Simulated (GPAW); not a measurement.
Computed Cu K edges (GPAW, LDA, excited-electron core hole (neutral cell), supercells with 6.4 to 6.8 Å between holes, Gaussian full width 1.55 eV up to 4 eV, rising linearly to 3.5 eV at 25 eV) of these absorbers are given in random order:
A. Cu2S (C2/c): 2 S at 2.25 Å and 1 S at 2.36 Å (distorted trigonal planar, site symmetry 2)
B. Cu2GeS3 (Imm2): 2 S at 2.27 Å, 1 S at 2.28 Å and 1 S at 2.30 Å (tetrahedral, site symmetry m)

Energy from 8961.8 eV of photon energy (total-energy differences, less 29.8 eV, the free-atom term for the hole's spin); mean of 1 over the first 20 eV. In the free atom LDA prices this hole about 18 eV below PBE, which is itself good to a few eV.

```csv
E (eV),spectrum 1,spectrum 2
-2.00,0.00,0.00
-1.25,0.01,0.00
-0.50,0.06,0.03
0.25,0.26,0.11
1.00,0.44,0.24
1.75,0.51,0.39
2.50,0.60,0.52
3.25,0.71,0.75
4.00,0.73,1.17
4.75,0.76,1.48
5.50,0.92,1.44
6.25,1.12,1.19
7.00,1.32,0.96
7.75,1.31,0.92
8.50,1.14,1.01
9.25,1.12,1.04
10.00,1.20,1.00
10.75,1.21,0.99
11.50,1.13,1.03
12.25,1.07,1.09
13.00,1.06,1.12
13.75,1.06,1.13
14.50,1.07,1.12
15.25,1.10,1.10
16.00,1.11,1.11
16.75,1.09,1.15
17.50,1.05,1.18
18.25,1.05,1.20
19.00,1.09,1.19
19.75,1.12,1.15
20.50,1.12,1.10
21.25,1.08,1.04
22.00,1.04,1.00
22.75,1.00,0.97
23.50,0.98,0.97
24.25,0.99,0.97
25.00,1.04,0.97
25.75,1.10,0.97
26.50,1.15,0.99
27.25,1.16,1.02
28.00,1.13,1.07
28.75,1.08,1.13
29.50,1.02,1.19
```

**Question.** Which spectrum belongs to which crystal?

Spectrum 1 is A (rising edge 8964.4 eV, maxima 7.0 eV (1.35) and 10.0 eV (1.22) above its zero). Spectrum 2 is B (rising edge 8964.8 eV, maxima 5.0 eV (1.50) and 18.4 eV (1.20) above its zero). After the best relative shift (up to 4 eV allowed) the shapes differ by 17 % r.m.s. (of the curve's own r.m.s. level). Between 0 and 29 eV on the axis shown, they part most near 4.8 eV, where Cu2GeS3 (Imm2) is higher by 0.7. The rising edges span 0.4 eV, lowest for Cu2S (C2/c).

The script folds with a Gaussian, whereas the core hole's own line is a Lorentzian, so the onset is too steep and the first peak too high. Lifetime broadening is put in by hand, and intensities beyond about 20 eV depend on it. Meshes are coarse enough for small ripples in Cu2S (C2/c). Some cells keep the holes under 6.5 Å apart, so shapes are probably not fully converged. Cu2S (C2/c) has several inequivalent sites of the absorber; only the listed one is shown, while a measurement adds them all. The structures are entries of the Materials Project (computed), used as given.

Wall times in the study that this comes from, which may hold more runs than are used here (GPAW, LDA), on shared hosts:

| run | formula | atoms | k-mesh | cutoff | spectrum's k-mesh | empty bands | core hole | hardware | wall time |
| --- | --- | --- | --- | --- | --- | --- | --- | --- | --- |
| SCF | Cu2GeS3 | 6 | 8×8×8 | 500 eV | – | – | – | 4 MPI ranks of Arm Neoverse V2 | 2.1 min |
| SCF | Cu2GeS3 | 12 | 5×5×4 | 500 eV | – | – | – | 4 MPI ranks of Arm Neoverse V2 | 1.8 min |
| core-level spectrum | Cu2GeS3 | 12 | 5×5×4 | 500 eV | 6×6×5 | 133 | XCH | 4 MPI ranks of Arm Neoverse V2 | 11 min |
| SCF | Cu2S | 6 | 7×7×4 | 430 eV | – | – | – | 4 MPI ranks of Intel Xeon 6975P-C (Granite Rapids) | 23 s |
| SCF | Cu2S | 18 | 3×3×3 | 430 eV | – | – | – | 4 MPI ranks of Intel Xeon 6975P-C (Granite Rapids) | 52 s |
| core-level spectrum | Cu2S | 18 | 3×3×3 | 430 eV | 3×3×3 | 176 | XCH | 4 MPI ranks of Intel Xeon 6975P-C (Granite Rapids) | 2.1 min |

[Logs are printed without paths, hosts, clocks, repeated set-up lines and the standing remarks that a program may print on its own settings, such as how far it seeks lower states.]

[Hosts, paths, dates, database ids (printed as entryN), source tags and the programs' standing remarks are cut or masked in the printed files.]
